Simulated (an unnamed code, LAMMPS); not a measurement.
**A frame of liquid ZrO2 from 3073 K, run at 900 K (126 atoms) in motion**

Wanted: a short trajectory of a frame of liquid ZrO2 from 3073 K, run at 900 K (126 atoms) with its pair distributions.

Program: the unnamed code. Level of theory: Kohn-Sham DFT, PBE, PAW (set soft_2), plane waves. Results are calculated unless marked as measured.

### Step 1. The structure

The cell holds 126 atoms: 84 O and 42 Zr. Its edges and angles: a = 12.282 Å, b = 12.282 Å, c = 12.282 Å, α = 90.0°, β = 90.0°, γ = 90.0°. 126 atoms (84 O, 42 Zr) placed at random at 4.46 g/cm³, melted at 4500 K for 20 ps at fixed volume with the Morse and Coulomb pair potential with partial charges (Pedone, Malavasi, Menziani, Cormack and Segre, J. Phys. Chem. B 110, 11780 (2006)). Snapshot at the end of a hold of 20 ps at 3073 K and zero pressure.

Before any run, some limits are plain. The starting topology of bonds comes from the classical model. The cell was made at 3073 K but the dynamics is set to 900 K: the trajectory isn't one at 3073 K. Sampling is at Γ alone, for a cell whose shortest periodic width is 12 Å.

### Step 2. Making the structure

A classical potential supplies the starting structure, since it reaches far longer times than DFT.

This step: classical MD, Morse and Coulomb pair potential with partial charges (Pedone, Malavasi, Menziani, Cormack and Segre, J. Phys. Chem. B 110, 11780 (2006)) (LAMMPS 22 Jul 2025 - Update 4).

The input, in.lmp:

```
# melt-quench of O84Zr42
units metal
atom_style charge
boundary p p p
region box block 0 12.4475 0 12.4475 0 12.4475
create_box 2 box
mass 1 15.9990   # O
mass 2 91.2240   # Zr
create_atoms 1 random 84 649187 NULL overlap 1.5 maxtry 2000
create_atoms 2 random 42 649194 NULL overlap 1.5 maxtry 2000
pair_style hybrid/overlay pedone 5.5 coul/long 8.0
pair_coeff * * coul/long
pair_coeff 1 1 pedone 0.042395 1.379316 3.618701 22   # O-O
pair_coeff 1 2 pedone 0.206237 2.479675 2.436997 1   # Zr-O
set type 1 charge -1.2
set type 2 charge 2.4
kspace_style pppm 1.0e-4
neigh_modify delay 0 every 1 check yes
thermo_style custom step time temp pe press density
thermo_modify norm yes
timestep 0.002
thermo 100
min_style cg
minimize 1e-4 1e-4 200 2000
reset_timestep 0
velocity all create 4500 649188 mom yes dist gaussian
fix lim all nve/limit 0.05
fix lan all langevin 4500 4500 0.2 649189 zero yes
thermo 500
run 1000 post no
unfix lim
unfix lan
thermo 1666
fix md all nvt temp 4500 4500 0.2
# [... 10 lines left out ...]
compute msd all msd com yes
thermo 2500
fix md all npt temp 3073 3073 0.2 iso 0 0 2
run 10000 post no
print "== T3073: mean square displacement over the hold $(c_msd[4]:%.2f) A^2"
unfix md
uncompute msd
write_dump all custom T3073.dump id type xs ys zs modify sort id
```

Run with:

```
lmp -in in.lmp -log none -nocite
```

Numbers of over 12 decimals in the logs are rounded to 6 here.

The log of the run:

```text
LAMMPS (22 Jul 2025 - Update 4)
Created orthogonal box = (0 0 0) to (12.4475 12.4475 12.4475)
Created 84 atoms
Created 42 atoms
PPPM initialization ...
  G vector (1/distance) = 0.3906036
  grid = 15 15 15
  estimated relative force accuracy = 4.225848e-05
   Step          Time           Temp          PotEng         Press         Density
         0   0              0             -1.3558448      909401.45      4.4559489
        92   0.184          0             -15.008406     -76104.272      4.4559489
Minimization stats:
  Stopping criterion = energy tolerance
  Energy initial, next-to-last, final =
     -1.35584478628952  -15.0069052387355  -15.0084055345336
  Force two-norm initial, final = 389.87738 2.8331858
  Iterations, force evaluations = 92 128
   Step          Time           Temp          PotEng         Press         Density
         0   0              4500          -15.008406     -35836.29       4.4559489
       500   1              1998.6892     -14.714325     -34465.232      4.4559489
      1000   2              2195.7849     -14.731458     -22303.107      4.4559489
   Step          Time           Temp          PotEng         Press         Density
      1000   2              2195.7849     -14.731458     -22303.107      4.4559489
      1666   3.332          4501.2163     -14.270347      10129.621      4.4559489
      3332   6.664          4359.233      -14.383472      23383.752      4.4559489
      4998   9.996          4416.0616     -14.440452     -7206.0553      4.4559489
      6664   13.328         4957.6036     -14.346705      54889.905      4.4559489
      8330   16.66          4849.9408     -14.368211      38226.559      4.4559489
      9996   19.992         4421.1441     -14.391013     -20851.869      4.4559489
[... 1 line left out ...]
   Step          Time           Temp          PotEng         Press         Density
[... 5 lines left out ...]
   Step          Time           Temp          PotEng         Press         Density
[... 4 lines left out ...]
   Step          Time           Temp          PotEng         Press         Density
[... 2 lines left out ...]
     25000   50             3215.9147     -14.718289     -5977.2372      4.9770487
     27500   55             3027.2395     -14.614437      62342.525      4.6893237
     30000   60             2763.2468     -14.712561      29055.42       4.9143818
     31000   62             2835.9818     -14.720295     -4022.2102      4.6389405
== T3073: mean square displacement over the hold 22.48 A^2
```

### Step 3. Single point at the start

The forces at the start show how far the geometry lies from a minimum of this functional.

The input, input.yaml:

```yaml
crystal:
  lattice:
    - [12.28163, 0.0, 0.0]
    - [0.0, 12.28163, 0.0]
    - [0.0, 0.0, 12.28163]
  atoms:
    - { symbol: O, position: [0.05788, 0.51539, 0.82184] }
    - { symbol: O, position: [0.72915, 0.49771, 0.9372] }
    - { symbol: O, position: [0.41887, 0.3433, 0.6855] }
    - { symbol: O, position: [0.85943, 0.70711, 0.49919] }
    - { symbol: O, position: [0.80076, 0.71528, 0.04691] }
    - { symbol: O, position: [0.48977, 0.31156, 0.46843] }
    - { symbol: O, position: [0.64201, 0.918, 0.00149] }
    - { symbol: O, position: [0.27994, 0.19021, 0.50356] }
    - { symbol: O, position: [0.3492, 0.17052, 0.86255] }
    - { symbol: O, position: [0.10855, 0.31261, 0.18344] }
    - { symbol: O, position: [0.64303, 0.25421, 0.0406] }
    - { symbol: O, position: [0.20927, 0.97418, 0.43517] }
    - { symbol: O, position: [0.40283, 0.67774, 0.63477] }
    - { symbol: O, position: [0.58348, 0.53876, 0.64216] }
    - { symbol: O, position: [0.96063, 0.89167, 0.4194] }
    - { symbol: O, position: [0.25513, 0.12245, 0.28699] }
    - { symbol: O, position: [0.28749, 0.83102, 0.58522] }
    - { symbol: O, position: [0.55765, 0.47252, 0.12544] }
    - { symbol: O, position: [0.05503, 0.18333, 0.37953] }
    - { symbol: O, position: [0.88307, 0.30313, 0.98946] }
    - { symbol: O, position: [0.84466, 0.09536, 0.59386] }
    - { symbol: O, position: [0.31067, 0.92323, 0.11695] }
    - { symbol: O, position: [0.24771, 0.0428, 0.69374] }
    - { symbol: O, position: [0.811, 0.61905, 0.73724] }
    - { symbol: O, position: [0.50334, 0.00956, 0.60528] }
    - { symbol: O, position: [0.08927, 0.37048, 0.48557] }
    - { symbol: O, position: [0.82208, 0.30273, 0.41152] }
    - { symbol: O, position: [0.04202, 0.15498, 0.60963] }
    - { symbol: O, position: [0.06809, 0.70708, 0.25677] }
    - { symbol: O, position: [0.70573, 0.27354, 0.56747] }
    - { symbol: O, position: [0.82952, 0.67506, 0.26846] }
    - { symbol: O, position: [0.40045, 0.67805, 0.19792] }
    [... 88 atom lines left out ...]
    - { symbol: Zr, position: [0.82989, 0.51635, 0.36262] }
    - { symbol: Zr, position: [0.71218, 0.82332, 0.67937] }
    - { symbol: Zr, position: [0.10315, 0.92669, 0.04348] }
    - { symbol: Zr, position: [0.6752, 0.2829, 0.38253] }
    - { symbol: Zr, position: [0.1002, 0.13616, 0.24123] }
    - { symbol: Zr, position: [0.92934, 0.13372, 0.99126] }
kpoints:
  mp_grid: { grid: [1, 1, 1] }
hamiltonian:
  xc: pbe
scf:
  occupations: { method: gaussian, width: 0.05 }
output:
  forces: true
```

Run with:

```
dft run input.yaml --threads 4 --pin off --max-ram 8192MiB --backend cpu --events-out ev --progress --plain --runs-dir out
```

The log of the run:

```text
Engine: dft, aarch64-unknown-linux-gnu
Pseudopotentials: kind: paw
Pseudopotential: O, paw, valence charge 6, recommended cutoff 420 eV (normal), O.paw
Pseudopotential: Zr, paw, valence charge 12, recommended cutoff 420 eV (normal), Zr.paw
[... 5 lines on functional and potentials left out ...]
Crystal: 126 atoms, lattice volume = 1852.542 Å³
Basis set: ecut = 420 eV, 36257 PW (Γ), exchange–correlation on 180×180×180 points (8 copies of the dense FFT grid, shifted against one another)
Bands: 630, of which v1, the nominal top of the filled ones, is band 504 counted from 1 (503 counted from 0)
Symmetry: 1 space group operations
Space group: P1 (ITA 1), of the structure as read, at distance tolerance 1.2e-4 Å
k-points: 1
[... 5 lines on functional and potentials left out ...]
Initial density: superposition of atomic densities (neutral atoms: chi_scale 0, normalization atom), corrected by the library's trained network
Initial wavefunctions: pseudopotential atomic-orbital guess
Functional: x = pbe(κ = 0.804, μ = 0.219515), c = pbe(β = 0.066725)
SCF iter   1: F=—  HF=-223549.334319 eV  |F-HF|=—  |Δ(HF+E_count)|=         —  Δρ=5.14e-3  dr2=5.01e-1  ethr=1.77e-3  ⟨swp⟩=4.0  Hψ=2321  notcnv=0  defer=47
preconditioner: auto → Resta (q_TF=auto, 2.465 Å⁻¹)  ε∞=5.9  [insulator: Δε(μ)=1.545 eV  Ē_g=10.128 eV  σ=0.050 eV  W_gap=1.00  n_scr=460 (ndim 8)  ℏωp=22.4 eV  f_vac=0.102  D(μ)=0.00/eV (n_scr^D=0)  ε∞_Penn≈5.9]
SCF iter   2: F=—  HF=-223549.273494 eV  |F-HF|=—  |Δ(HF+E_count)|=   6.08e-2  Δρ=2.81e-3  dr2=1.07e-1  ethr=4.97e-5  ⟨swp⟩=2.0  Hψ=986  notcnv=0  defer=51
SCF iter   3: F=—  HF=-223549.269781 eV  |F-HF|=—  |Δ(HF+E_count)|=   3.71e-3  Δρ=1.32e-3  dr2=4.09e-2  ethr=1.06e-5  ⟨swp⟩=2.0  Hψ=779  notcnv=0  defer=5
automatic band count: iteration 3 solves 584 bands in place of 630: the levels show a gap, and the empty bands left out lie too high to hold charge; the band table lists the bands solved (type scf.n_extra_bands for more)
SCF iter   4: F=—  HF=-223549.270233 eV  |F-HF|=—  |Δ(HF+E_count)|=   4.52e-4  Δρ=4.88e-4  dr2=5.04e-3  ethr=4.06e-6  ⟨swp⟩=2.0  Hψ=767  notcnv=0  defer=5
SCF iter   5: F=—  HF=-223549.270385 eV  |F-HF|=—  |Δ(HF+E_count)|=   1.52e-4  Δρ=2.77e-4  dr2=1.64e-3  ethr=5.00e-7  ⟨swp⟩=2.0  Hψ=941  notcnv=0  defer=74
SCF iter   6: F=—  HF=-223549.270518 eV  |F-HF|=—  |Δ(HF+E_count)|=   1.33e-4  Δρ=9.98e-5  dr2=2.32e-4  ethr=1.63e-7  ⟨swp⟩=2.0  Hψ=767  notcnv=0  defer=74
SCF iter   7: F=—  HF=-223549.270579 eV  |F-HF|=—  |Δ(HF+E_count)|=   6.15e-5  Δρ=7.86e-5  dr2=1.25e-4  ethr=2.30e-8  ⟨swp⟩=3.0  Hψ=950  notcnv=0  defer=74
SCF iter   8: F=—  HF=-223549.270584 eV  |F-HF|=—  |Δ(HF+E_count)|=   4.09e-6  Δρ=2.00e-5  dr2=9.59e-6  ethr=1.24e-8  ⟨swp⟩=3.0  Hψ=768  notcnv=0  defer=74
SCF iter   9: F=—  HF=-223549.276888 eV  |F-HF|=—  |Δ(HF+E_count)|=   6.30e-3  Δρ=1.76e-5  dr2=5.92e-6  ethr=9.52e-10  ⟨swp⟩=3.0  Hψ=999  notcnv=0  defer=74
SCF iter  10: F=—  HF=-223549.276889 eV  |F-HF|=—  |Δ(HF+E_count)|=   6.73e-7  Δρ=5.59e-6  dr2=7.03e-7  ethr=5.88e-10  ⟨swp⟩=2.0  Hψ=846  notcnv=0  defer=74
SCF iter  11: F=—  HF=-223549.276889 eV  |F-HF|=—  |Δ(HF+E_count)|=   5.43e-7  Δρ=3.49e-6  dr2=2.50e-7  ethr=6.98e-11  ⟨swp⟩=3.0  Hψ=834  notcnv=0  defer=74
SCF iter  12: F=-223549.276889 eV  HF=-223549.276889 eV  |F-HF|=7.68e-9  |Δ(HF+E_count)|=   4.41e-8  Δρ=1.49e-6  dr2=4.80e-8  ethr=9.92e-12  ⟨swp⟩=4.0  Hψ=1669  notcnv=0
SCF 1 converged in 12 iterations: F = -223549.276889 eV  dr2 = 4.80e-8
  greatest PAW one-centre occupation: 0.995 electrons in one spin orbital (limit 2), on the Zr atom at site 85 (counted from 0), in its partial waves of l = 0
SCF converged after 12 iterations
Free energy (F): -223549.276889 eV
Harris-Foulkes:  -223549.276889 eV  (|F-HF|=7.68e-9)
Internal energy: -223549.276889 eV  (E = F + TS)
E sigma→0 (E₀):  -223549.276889 eV
Fermi energy:    9.422995 eV
--- Per-component energies (eV) ---
  E_band       = -7036.204411
  E_kinetic    = 28603.061312
  E_local      = -72080.905794  (includes V_loc(G=0)·N_el)
  E_nonlocal   = 7221.403060
  E_hartree    = 25717.721544
  E_xc         = -13001.274640
  E_vxc        = -15938.125811  (∫ρ·V_xc dr)
  E_paw        = -137272.779047  (= ΣΔE_a)
  E_vpaw       = -6277.282231  (= ΣTr[D̂ρ^β])
  E_aug_tail   = 0.205576  (compensation charges beyond the density's cutoff)
  E_ewald      = -62736.708899
  E_smearing   = -0.000000  (= −TS)
  E_closure    = -0.000000  (closes the sum)
  Σ components = -223549.276889   (vs F -223549.276889, Δ=0.00e0)
--- Forces (eV/Å), atoms counted from 1 ---
  atom   1  O     -3.24119041    -1.84020394    -0.15814357
  atom   2  O      0.98294514    -0.22758875     1.65237026
  atom   3  O     -0.85154349     0.92186599    -1.85293122
  atom   4  O      0.12724921     0.87755158    -0.74425928
  atom   5  O      0.75575029     1.00329103    -0.72687527
  atom   6  O     -0.21731356    -0.09838845    -0.43153347
  atom   7  O     -1.05894438    -0.51047162     0.46120138
  atom   8  O      0.20150490     1.31520978     0.85609057
  atom   9  O      1.39346047     1.53887092    -1.88095139
  atom  10  O      0.64911388     0.23661702    -0.63378483
  atom  11  O     -0.15601242     0.78055156    -1.64763098
  atom  12  O     -0.69536318    -1.35924161    -0.60655775
  atom  13  O      0.25347928     0.10070555     0.03615881
  atom  14  O      0.50039594    -2.06202856     1.17760723
[...]
atom 125  Zr     0.33660357    -2.05986213    -6.32616172
  atom 126  Zr     0.61640075    -0.90008615     2.61769921
  max |Σ_I F_I| component: 1.32e-4 eV/Å
```

The job ended after 41 s (4 threads of Arm Neoverse V2, shared host; peak memory 3 GiB).

The run gave:

```yaml
free_energy: -223549.2769 eV
free_energy_per_atom: -1774.2006 eV/atom
scf_cycles: 12
r_m_s_force_component: 1.488 eV/Å
longest_force: 6.662 eV/Å
fermi_energy: 9.423 eV
```

The r.m.s. force component of 1.5 eV/Å sets the starting point.

Neighbours are counted within 2.88 Å (O-Zr).

Length of the force by element and coordination:

```csv
element,coordination,atoms,mean length of the force (eV/Å),spread,least,most
O,all,84,1.90,0.951,0.275,5.98
O,2,7,2.18,1.19,0.642,3.87
O,3,66,1.88,0.795,0.275,4.07
O,4,11,1.84,1.47,0.493,5.98
Zr,all,42,3.02,1.34,0.804,6.66
Zr,5,5,3.02,0.953,1.94,4.50
Zr,6,28,3.01,1.43,1.23,6.66
Zr,7,9,3.04,1.21,0.804,5.35
```

(Part 1 of 3 ends here.)

[Logs are printed without paths, hosts, clocks, repeated set-up lines and the standing remarks that a program may print on its own settings, such as how far it seeks lower states.]

[Hosts, paths, dates, database ids (printed as entryN), source tags and the programs' standing remarks are cut or masked in the printed files.]
